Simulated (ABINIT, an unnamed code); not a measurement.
# Quasiparticle gap of BaO (Fm-3m) in ABINIT, part 2 of 3

Aim: the G0W0 gap of BaO (Fm-3m) on LDA, step by step.

ABINIT 10.8.3.22 (patched build); LDA and many-body steps on it, plane waves. Known limits of the many-body steps: not at the basis limit; no spin-orbit coupling; coarse k mesh.

So far. Step 2 (Ground state): The gap is direct, at (0.500, 0.500, 0.000).

The database entry behind the starting cell differs from later determinations by our own check (about 0.7 % short), so it need not match the best structure at ambient conditions.

**3. Bands along the symmetry lines**

Level of this step: DFT, LDA, plane waves, norm-conserving pseudopotentials (ABINIT).

Levels along a band path, at the cheap level, show where the edges lie and whether the meshes to come will hold them.

run.abi

```
acell 3*1.0 Angstrom
rprim 
  -0.000000000000 2.750000000000 2.750000000000
  2.750000000000 -0.000000000000 2.750000000000
  2.750000000000 2.750000000000 -0.000000000000
ntypat 2
znucl 56 8
natom 2
typat 1 2
xred 
  0.000000000000 0.000000000000 0.000000000000
  0.500000000000 0.500000000000 0.500000000000
pp_dirpath "pseudos"
pseudos "Ba.upf, O.upf"
ecut 36
iscf -2
irdden 1
kptopt 0
nkpt 50
kpt 
  0.00000000 0.00000000 0.00000000
  0.06250000 0.00000000 0.06250000
  0.12500000 0.00000000 0.12500000
  0.18750000 0.00000000 0.18750000
  0.25000000 0.00000000 0.25000000
  0.31250000 0.00000000 0.31250000
  0.37500000 0.00000000 0.37500000
  0.43750000 0.00000000 0.43750000
  0.50000000 0.00000000 0.50000000
  0.51562500 0.03125000 0.51562500
  0.53125000 0.06250000 0.53125000
  0.54687500 0.09375000 0.54687500
  0.56250000 0.12500000 0.56250000
  0.57812500 0.15625000 0.57812500
  0.59375000 0.18750000 0.59375000
  0.60937500 0.21875000 0.60937500
  0.62500000 0.25000000 0.62500000
  0.37500000 0.37500000 0.75000000
  0.32812500 0.32812500 0.65625000
  0.28125000 0.28125000 0.56250000
  0.23437500 0.23437500 0.46875000
  0.18750000 0.18750000 0.37500000
  0.14062500 0.14062500 0.28125000
  0.09375000 0.09375000 0.18750000
  0.04687500 0.04687500 0.09375000
  0.00000000 0.00000000 0.00000000
  0.06250000 0.06250000 0.06250000
  0.12500000 0.12500000 0.12500000
  0.18750000 0.18750000 0.18750000
  0.25000000 0.25000000 0.25000000
  0.31250000 0.31250000 0.31250000
  0.37500000 0.37500000 0.37500000
  0.43750000 0.43750000 0.43750000
  0.50000000 0.50000000 0.50000000
  0.50000000 0.46875000 0.53125000
  0.50000000 0.43750000 0.56250000
  0.50000000 0.40625000 0.59375000
  0.50000000 0.37500000 0.62500000
  0.50000000 0.34375000 0.65625000
  0.50000000 0.31250000 0.68750000
  0.50000000 0.28125000 0.71875000
  0.50000000 0.25000000 0.75000000
  0.50000000 0.21875000 0.71875000
  0.50000000 0.18750000 0.68750000
  0.50000000 0.15625000 0.65625000
  0.50000000 0.12500000 0.62500000
  0.50000000 0.09375000 0.59375000
  0.50000000 0.06250000 0.56250000
  0.50000000 0.03125000 0.53125000
  0.50000000 0.00000000 0.50000000
istwfk *1
nband 15
nbdbuf 2
tolwfr 1e-08
nstep 40
prtwf 0
prtvol 0
indata_prefix "in"
outdata_prefix "out"
tmpdata_prefix "tmp"
```

Started as:

```sh
$ abinit run.abi > log
```

Numbers of over 12 decimals in the logs are rounded to 6 here.

The program printed:

```text
.Version 10.8.3.22 of ABINIT. v10.8.2 released Aug 2026.

 Symmetries : space group Fm -3 m (#225); Bravais cF (face-center cubic)
[... echo of the input left out ...]
== DATASET  1 ==================================================================
-   mpi_nproc: 1, omp_nthreads: -1 (-1 if OMP is not activated)

--- !DatasetInfo
iteration_state: {dtset: 1, }
dimensions: {natom: 2, nkpt: 50, mband: 15, nsppol: 1, nspinor: 1, nspden: 1, mpw: 2922, }
cutoff_energies: {ecut:  36.0, pawecutdg:  -1.0, }
electrons: {nelect:   1.60000000E+01, charge:   0.00000000E+00, occopt:   1.00000000E+00, tsmear:   1.00000000E-02, }

 Real(R)+Recip(G) space primitive vectors, cartesian coordinates (Bohr,Bohr^-1):
 R(1)=  0.0000000  5.1967468  5.1967468  G(1)= -0.0962140  0.0962140  0.0962140
 R(2)=  5.1967468  0.0000000  5.1967468  G(2)=  0.0962140 -0.0962140  0.0962140
 R(3)=  5.1967468  5.1967468  0.0000000  G(3)=  0.0962140  0.0962140 -0.0962140
 Unit cell volume ucvol=  2.8068854E+02 bohr^3
 Angles (23,13,12)=  6.00000000E+01  6.00000000E+01  6.00000000E+01 degrees

 getcut: wavevector=  0.0000  0.0000  0.0000  ngfft=  40  40  40
         ecut(hartree)=     36.000   => boxcut(ratio)=   2.01510

--- Pseudopotential description ------------------------------------------------
- Ba Generated using ONCVPSP code by D. R. Hamann
- 56.00000  10.00000  180309                  znucl, zion, pspdat
12 -1012 2 -1 1912                            pspcod,pspxc,lmax,lloc,mmax
     nproj     2     2     2
  pspatm : epsatm=   25.95172157
         --- l  ekb(1:nproj) -->
             0    6.668455    0.685657
             1    5.046948    0.410312
             2    2.551809    0.419281
 pspatm: atomic psp has been read  and splines computed

- O Generated using ONCVPSP code by D. R. Hamann
-  8.00000   6.00000  201201                  znucl, zion, pspdat
12 -1012 2 -1 926                             pspcod,pspxc,lmax,lloc,mmax
     nproj     2     2     1
  pspatm : epsatm=    6.27558587
         --- l  ekb(1:nproj) -->
[...]
2   -1.033686
 pspatm: atomic psp has been read  and splines computed

--------------------------------------------------------------------------------

================================================================================
 prteigrs : about to open file out_EIG
 Non-SCF case, kpt    1 (  0.00000  0.00000  0.00000), residuals and eigenvalues=
  2.93E-09  6.09E-09  1.24E-09  1.20E-09  3.14E-09  2.49E-09  5.38E-09  9.22E-09
  1.06E-09  1.65E-09  4.59E-09  8.47E-09  8.13E-09  9.41E-09  1.49E-09
 -7.4914E-01 -3.4096E-01 -1.7546E-01 -1.7546E-01 -1.7546E-01  1.8349E-01
  1.8349E-01  1.8349E-01  3.2599E-01  3.7068E-01  3.7068E-01  3.7068E-01
[...]
Non-SCF case, kpt    2 (  0.06250  0.00000  0.06250), residuals and eigenvalues=
  2.72E-09  1.42E-09  2.45E-09  4.23E-09  6.96E-09  3.07E-09  1.90E-09  1.76E-09
[...]
2.81E-09  4.53E-09  3.23E-09  5.36E-09  8.30E-09  1.28E-09  2.20E-09  5.94E-09
  3.90E-09  5.86E-09  5.83E-09  6.80E-09  2.43E-09  3.01E-09  9.98E-09
[...]
Non-SCF case, kpt   49 (  0.50000  0.03125  0.53125), residuals and eigenvalues=
[...]
Non-SCF case, kpt   50 (  0.50000  0.00000  0.50000), residuals and eigenvalues=
[...]
-7.3595E-01 -3.4828E-01 -2.3512E-01 -1.9901E-01 -1.9901E-01  1.9206E-01
  1.9206E-01  2.0015E-01  2.6634E-01  4.2303E-01  5.3345E-01  5.3729E-01
[...]
--- !ResultsGS
iteration_state: {dtset: 1, }
comment   : Summary of ground state results
lattice_vectors:
- [ -0.0000000,   5.1967468,   5.1967468, ]
- [  5.1967468,  -0.0000000,   5.1967468, ]
- [  5.1967468,   5.1967468,  -0.0000000, ]
lattice_lengths: [   7.34931,    7.34931,    7.34931, ]
lattice_angles: [ 60.000,  60.000,  60.000, ] # degrees, (23, 13, 12)
lattice_volume:   2.8068854E+02
convergence: {deltae:  0.000E+00, res2:  0.000E+00, residm:  9.918E-09, diffor:  0.000E+00, }
etotal    :  -4.47870849E+01
entropy   :   0.00000000E+00
fermie    :   2.00147958E-01
cartesian_stress_tensor: null
pressure_GPa: null
xred      :
- [  0.0000E+00,   0.0000E+00,   0.0000E+00, Ba]
- [  5.0000E-01,   5.0000E-01,   5.0000E-01,  O]
cartesian_forces: null
force_length_stats: {min: null, max: null, mean: null, }

 Integrated electronic density in atomic spheres:
 ------------------------------------------------
 Atom  Sphere_radius  Integrated_density
[...]
================================================================================

 ----iterations are completed or convergence reached----

 Mean square residual over all n,k,spin=   44.688E-10; max=  99.177E-10
 reduced coordinates (array xred) for    2 atoms
       0.000000000000      0.000000000000      0.000000000000
       0.500000000000      0.500000000000      0.500000000000

 cartesian coordinates (angstrom) at end:
    1      0.000000     0.000000     0.000000
    2      2.750000     2.750000     2.750000
 length scales=  1.889726125908  1.889726125908  1.889726125908 bohr
              =  1.000000000000  1.000000000000  1.000000000000 angstroms
 prteigrs : about to open file out_EIG
 Eigenvalues (hartree) for nkpt=  50  k points:
 kpt#   1, nband= 15, wtk=  1.00000, kpt=  0.0000  0.0000  0.0000 (reduced coord)
[...]
kpt#   2, nband= 15, wtk=  1.00000, kpt=  0.0625  0.0000  0.0625 (reduced coord)
[...]
kpt#   3, nband= 15, wtk=  1.00000, kpt=  0.1250  0.0000  0.1250 (reduced coord)
[...]
kpt#  49, nband= 15, wtk=  1.00000, kpt=  0.5000  0.0313  0.5313 (reduced coord)
  -0.73594   -0.34863   -0.23482   -0.19941   -0.19819    0.19013    0.19182    0.19995
   0.26830    0.42467    0.52495    0.53444    0.56743    0.57859    0.68642
 kpt#  50, nband= 15, wtk=  1.00000, kpt=  0.5000  0.0000  0.5000 (reduced coord)
  -0.73595   -0.34828   -0.23512   -0.19901   -0.19901    0.19206    0.19206    0.20015
   0.26634    0.42303    0.53345    0.53729    0.56740    0.56740    0.69560

== END DATASET(S) ==============================================================
================================================================================

 -outvars: echo values of variables after computation  --------
            nband          15
             nkpt          50
          spgroup         225
 [... the other variables as echoed above ...]

 Calculation completed.
```

Numbers from this step:

```yaml
gap: 1.801 eV
k_of_the_valence_top: 0.5, 0, 0.5
k_of_the_conduction_bottom: 0.5, 0, 0.5
least_direct_gap: 1.801 eV
```

The gap is 1.801 eV, as in the run before at this level.

Electronic bands along the path, in eV, zero at the top of the highest filled band; v1 is the highest filled band, c1 the lowest empty one:

```
    point      v4     v3     v2     v1    c1    c2    c3    c4
        Γ  -10.22  -0.45  -0.45  -0.45  3.42  4.64  4.64  4.64
  halfway  -10.50  -1.46  -0.42  -0.42  2.82  5.17  6.93  6.93
        X  -10.86  -0.22  -0.22   0.00  1.80  6.06  9.07  9.17
  halfway  -10.81  -0.48  -0.40  -0.04  2.21  6.40  7.88  9.27
        U  -10.69  -1.02  -0.82  -0.16  3.28  6.49  7.12  8.71
jump to K  -10.69  -1.02  -0.82  -0.16  3.28  6.49  7.12  8.71
  halfway  -10.26  -1.68  -1.39  -0.50  4.21  5.55  5.78  6.87
        Γ  -10.22  -0.45  -0.45  -0.45  3.42  4.64  4.64  4.64
  halfway  -10.29  -1.44  -1.08  -1.08  4.35  5.70  5.74  5.74
        L  -10.35  -2.15  -1.60  -1.60  4.87  7.23  7.23  7.96
  halfway  -10.32  -1.66  -1.00  -0.93  4.76  5.37  7.93  7.97
        W  -10.27  -1.45  -0.23  -0.23  4.49  4.49  6.98  9.92
  halfway  -10.57  -0.87  -0.28  -0.08  2.58  6.58  6.97  9.46
        X  -10.86  -0.22  -0.22   0.00  1.80  6.06  9.07  9.17
```

The electronic bands as a text plot (rows in eV, shown from -8.0 to 7.0 only):

```
    6.7 |+    ++       ++++   +++     ++     +++  ++      +++++
    6.1 |    +    +++++         +++          ++     ++         ++
    5.4 |  ++ ++++         ++++++++++      ++         +     +
    4.8 |++  +              ++   +++++++++++   +++++++++++ +
    4.2 | +++              +  +++++++    ++++++           ++
    3.6 |++  +            +          ++++                   +
    2.9 |     ++         +
    2.3 |       +++    ++                                    +++
    1.7 |          ++++                                         +
    1.1 |
    0.4 |
   -0.2 |***********************   *****                *********
   -0.8 | *       *     ***     ******  *****         **     **
   -1.4 |  *******         ********        ******************
   -2.1 |                     **               *******
   -2.7 |
   -3.3 |
   -3.9 |
   -4.6 |
   -5.2 |
   -5.8 |
   -6.4 |
   -7.1 |
   -7.7 |
         Γ           X  U|K            Γ         L        W     X
```

**4. Empty states on the mesh, 4×4×4 mesh, 40 bands**

The sums over transitions need many empty states on a uniform mesh; this step solves for them.

run.abi

```
acell 3*1.0 Angstrom
rprim 
  -0.000000000000 2.750000000000 2.750000000000
  2.750000000000 -0.000000000000 2.750000000000
  2.750000000000 2.750000000000 -0.000000000000
ntypat 2
znucl 56 8
natom 2
typat 1 2
xred 
  0.000000000000 0.000000000000 0.000000000000
  0.500000000000 0.500000000000 0.500000000000
pp_dirpath "pseudos"
pseudos "Ba.upf, O.upf"
ecut 36
ngkpt 4 4 4
nshiftk 1
shiftk 0 0 0
kptopt 1
chksymbreak 0
iscf -2
irdden 1
istwfk *1
nband 40
nbdbuf 4
tolwfr 1e-09
nstep 60
prtvol 0
indata_prefix "in"
outdata_prefix "out"
tmpdata_prefix "tmp"
```

Started as:

```sh
$ abinit run.abi > log
```

The program printed:

```text
.Version 10.8.3.22 of ABINIT. v10.8.2 released Aug 2026.

 Symmetries : space group Fm -3 m (#225); Bravais cF (face-center cubic)
[... echo of the input left out ...]
== DATASET  1 ==================================================================
-   mpi_nproc: 1, omp_nthreads: -1 (-1 if OMP is not activated)

--- !DatasetInfo
iteration_state: {dtset: 1, }
dimensions: {natom: 2, nkpt: 8, mband: 40, nsppol: 1, nspinor: 1, nspden: 1, mpw: 2914, }
cutoff_energies: {ecut:  36.0, pawecutdg:  -1.0, }
electrons: {nelect:   1.60000000E+01, charge:   0.00000000E+00, occopt:   1.00000000E+00, tsmear:   1.00000000E-02, }

 Real(R)+Recip(G) space primitive vectors, cartesian coordinates (Bohr,Bohr^-1):
 R(1)=  0.0000000  5.1967468  5.1967468  G(1)= -0.0962140  0.0962140  0.0962140
 R(2)=  5.1967468  0.0000000  5.1967468  G(2)=  0.0962140 -0.0962140  0.0962140
 R(3)=  5.1967468  5.1967468  0.0000000  G(3)=  0.0962140  0.0962140 -0.0962140
 Unit cell volume ucvol=  2.8068854E+02 bohr^3
 Angles (23,13,12)=  6.00000000E+01  6.00000000E+01  6.00000000E+01 degrees

 getcut: wavevector=  0.0000  0.0000  0.0000  ngfft=  40  40  40
         ecut(hartree)=     36.000   => boxcut(ratio)=   2.01510

--- Pseudopotential description ------------------------------------------------
- Ba Generated using ONCVPSP code by D. R. Hamann
- 56.00000  10.00000  180309                  znucl, zion, pspdat
12 -1012 2 -1 1912                            pspcod,pspxc,lmax,lloc,mmax
     nproj     2     2     2
  pspatm : epsatm=   25.95172157
         --- l  ekb(1:nproj) -->
             0    6.668455    0.685657
             1    5.046948    0.410312
             2    2.551809    0.419281
 pspatm: atomic psp has been read  and splines computed

- O Generated using ONCVPSP code by D. R. Hamann
-  8.00000   6.00000  201201                  znucl, zion, pspdat
12 -1012 2 -1 926                             pspcod,pspxc,lmax,lloc,mmax
     nproj     2     2     1
  pspatm : epsatm=    6.27558587
         --- l  ekb(1:nproj) -->
[...]
2   -1.033686
 pspatm: atomic psp has been read  and splines computed

--------------------------------------------------------------------------------

================================================================================
 prteigrs : about to open file out_EIG
 Non-SCF case, kpt    1 (  0.00000  0.00000  0.00000), residuals and eigenvalues=
  6.26E-10  3.35E-10  6.30E-11  1.34E-10  3.06E-10  6.06E-11  2.47E-10  3.92E-10
  5.38E-11  4.00E-11  2.38E-10  4.88E-10  3.71E-10  8.60E-10  1.96E-10  2.59E-10
  3.63E-10  5.80E-10  5.89E-11  7.66E-10  8.07E-10  2.03E-10  6.42E-10  6.09E-10
[...]
-7.4914E-01 -3.4096E-01 -1.7546E-01 -1.7546E-01 -1.7546E-01  1.8349E-01
  1.8349E-01  1.8349E-01  3.2599E-01  3.7068E-01  3.7068E-01  3.7068E-01
  4.5780E-01  4.5780E-01  5.3982E-01  8.6013E-01  8.6013E-01  8.6013E-01
  1.0839E+00  1.0839E+00  1.0839E+00  1.1217E+00  1.1217E+00  1.1217E+00
  1.1939E+00  1.1939E+00  1.1939E+00  1.2069E+00  1.2271E+00  1.2271E+00
  1.4989E+00  1.5158E+00  1.5158E+00  1.5518E+00  1.5518E+00  1.5518E+00
  1.6935E+00  1.6985E+00  1.6985E+00  1.6985E+00
 prteigrs : prtvol=0 or 1, do not print more k-points.

--- !ResultsGS
iteration_state: {dtset: 1, }
comment   : Summary of ground state results
lattice_vectors:
- [ -0.0000000,   5.1967468,   5.1967468, ]
- [  5.1967468,  -0.0000000,   5.1967468, ]
- [  5.1967468,   5.1967468,  -0.0000000, ]
lattice_lengths: [   7.34931,    7.34931,    7.34931, ]
lattice_angles: [ 60.000,  60.000,  60.000, ] # degrees, (23, 13, 12)
lattice_volume:   2.8068854E+02
convergence: {deltae:  0.000E+00, res2:  0.000E+00, residm:  9.999E-10, diffor:  0.000E+00, }
etotal    :  -4.47870849E+01
entropy   :   0.00000000E+00
fermie    :   2.00147958E-01
cartesian_stress_tensor: null
pressure_GPa: null
xred      :
- [  0.0000E+00,   0.0000E+00,   0.0000E+00, Ba]
- [  5.0000E-01,   5.0000E-01,   5.0000E-01,  O]
cartesian_forces: null
force_length_stats: {min: null, max: null, mean: null, }

 Integrated electronic density in atomic spheres:
 ------------------------------------------------
 Atom  Sphere_radius  Integrated_density
[...]
================================================================================

 ----iterations are completed or convergence reached----

 Mean square residual over all n,k,spin=   38.487E-11; max=  99.994E-11
 reduced coordinates (array xred) for    2 atoms
       0.000000000000      0.000000000000      0.000000000000
       0.500000000000      0.500000000000      0.500000000000

 cartesian coordinates (angstrom) at end:
    1      0.000000     0.000000     0.000000
    2      2.750000     2.750000     2.750000
 length scales=  1.889726125908  1.889726125908  1.889726125908 bohr
              =  1.000000000000  1.000000000000  1.000000000000 angstroms
 prteigrs : about to open file out_EIG
 Eigenvalues (hartree) for nkpt=   8  k points:
 kpt#   1, nband= 40, wtk=  0.01563, kpt=  0.0000  0.0000  0.0000 (reduced coord)
[...]
1.19395    1.19395    1.19395    1.20686    1.22713    1.22713    1.49887    1.51580
   1.51580    1.55180    1.55180    1.55180    1.69353    1.69850    1.69850    1.69850
 prteigrs : prtvol=0 or 1, do not print more k-points.

== END DATASET(S) ==============================================================
================================================================================

 -outvars: echo values of variables after computation  --------
            nband          40
             nkpt           8
          spgroup         225
 [... the other variables as echoed above ...]

 Calculation completed.
```

Numbers from this step:

```yaml
gap: 1.801 eV
k_of_the_valence_top: 0.5, 0.5, 0
k_of_the_conduction_bottom: 0.5, 0.5, 0
least_direct_gap: 1.801 eV
k_points_computed: 8
lowest_point_of_the_top_converged_band_above_the_valence_top: 36.62 eV
```

On this mesh the gap is 1.801 eV.

**5. Screening, 4×4×4 mesh, 36 bands, screening to 98 eV**

The RPA dielectric matrix is built and inverted for each q.

This step: RPA screening on LDA, plane waves, norm-conserving pseudopotentials.

run.abi, as its differences from that of step 4:

```diff
@@ -20,10 +20,11 @@
 chksymbreak 0
-iscf -2
-irdden 1
 istwfk *1
-nband 40
-nbdbuf 4
-tolwfr 1e-09
-nstep 60
-prtvol 0
+occopt 1
+irdwfk 1
+optdriver 3
+nband 36
+ecuteps 3.6
+inclvkb 2
+awtr 1
+symchi 1
 indata_prefix "in"
```

Started as:

```sh
$ abinit run.abi > log
```

The program printed:

```text
.Version 10.8.3.22 of ABINIT. v10.8.2 released Aug 2026.

 Symmetries : space group Fm -3 m (#225); Bravais cF (face-center cubic)
[... echo of the input left out ...]
== DATASET  1 ==================================================================
-   mpi_nproc: 1, omp_nthreads: -1 (-1 if OMP is not activated)

--- !DatasetInfo
iteration_state: {dtset: 1, }
dimensions: {natom: 2, nkpt: 8, mband: 36, nsppol: 1, nspinor: 1, nspden: 1, mpw: 2914, }
cutoff_energies: {ecut:  36.0, pawecutdg:  -1.0, }
electrons: {nelect:   1.60000000E+01, charge:   0.00000000E+00, occopt:   1.00000000E+00, tsmear:   1.00000000E-02, }

 SCREENING: Calculation of the susceptibility and dielectric matrices

 Based on a program developped by R.W. Godby, V. Olevano, G. Onida, and L. Reining.
 Incorporated in ABINIT by V. Olevano, G.-M. Rignanese, and M. Torrent.
.Using double precision arithmetic ; gwpc =  8

[... cell and pseudopotentials left out ...]
--------------------------------------------------------------------------------

 ==== K-mesh for the wavefunctions ====
 Number of points in the irreducible wedge :     8
[... list of points left out ...]
 Together with 48 symmetry operations and time-reversal symmetry
 yields    64 points in the full Brillouin Zone.

 ==== Q-mesh for the screening function ====
 Number of points in the irreducible wedge :     8
[... list of points left out ...]
 Together with 48 symmetry operations and time-reversal symmetry
 yields    64 points in the full Brillouin Zone.

 setmesh: FFT mesh size selected  =    25x   25x   25
          total number of points  =        15625

 vcoul_init : cutoff-mode = AUXILIARY_FUNCTION
 q-points for optical limit:   1
     1)      0.000010    0.000020    0.000030

- screening: taking advantage of time-reversal symmetry
- Maximum band index for partially occupied states nbvw = 8
- Remaining bands to be divided among processors   nbcw = 28
- Number of bands treated by each node ~28

 Number of electrons calculated from density =   16.0000; Expected =   16.0000
 average of density, n =  0.057003
 r_s =    1.6119
 omega_plasma =   23.0305 [eV]

 calculating chi0 at frequencies [eV] :
  1    0.000000E+00    0.000000E+00
  2    0.000000E+00    2.303049E+01

--------------------------------------------------------------------------------
  q-point number  1        q = ( 0.000000, 0.000000, 0.000000) [r.l.u.]
--------------------------------------------------------------------------------
[... chi0 elements left out ...]
 For q-point:  0.000010 0.000020 0.000030
  dielectric constant =   4.3586
  dielectric constant without local fields =   4.8117

  Average fulfillment of the sum rule on Im[epsilon] for q-point    1 :     50.56  [%]
[... wings left out ...]
  q-point number  2        q = ( 0.250000, 0.000000, 0.000000) [r.l.u.]
--------------------------------------------------------------------------------
[... chi0 elements left out ...]
  Average fulfillment of the sum rule on Im[epsilon] for q-point    2 :     75.29  [%]

 [... 6 further q-points ...]
```

This step gave:

| Property | Result |
| --- | --- |
| ε∞ with local fields, on this mesh, along the program's q direction | 4.359 |
| the same without local fields | 4.812 |
| plasma frequency | 23.03 eV |
| plane waves in the screening matrix | 89 |

Local fields lower ε∞ by 9 %. On a Γ-centred mesh this coarse the value itself is usually too large, while a short band sum pulls it down.

(Part 2 of 3 ends here.)

[Paths, hosts, dates, memory and timing lines, banners, echoed tables and standing remarks are left out of the program output.]

[Logs are printed without paths, hosts, clocks, repeated set-up lines and the standing remarks that a program may print on its own settings, such as how far it seeks lower states.]

[Runs of the session that timed out or met a known fault of the program may be left out.]

[Hosts, paths, dates, database ids (printed as entryN), source tags and the programs' standing remarks are cut or masked in the printed files.]

[G0W0 gaps are taken among the corrected bands and points alone; a level outside them can change the order at an edge.]

[Where the unnamed code stands beside ABINIT at settings called matched, ABINIT's density can come from a denser mesh and the files from another edition; pairs whose starting gaps differed by over 0.03 eV were left out, so agreement reads better than it is.]
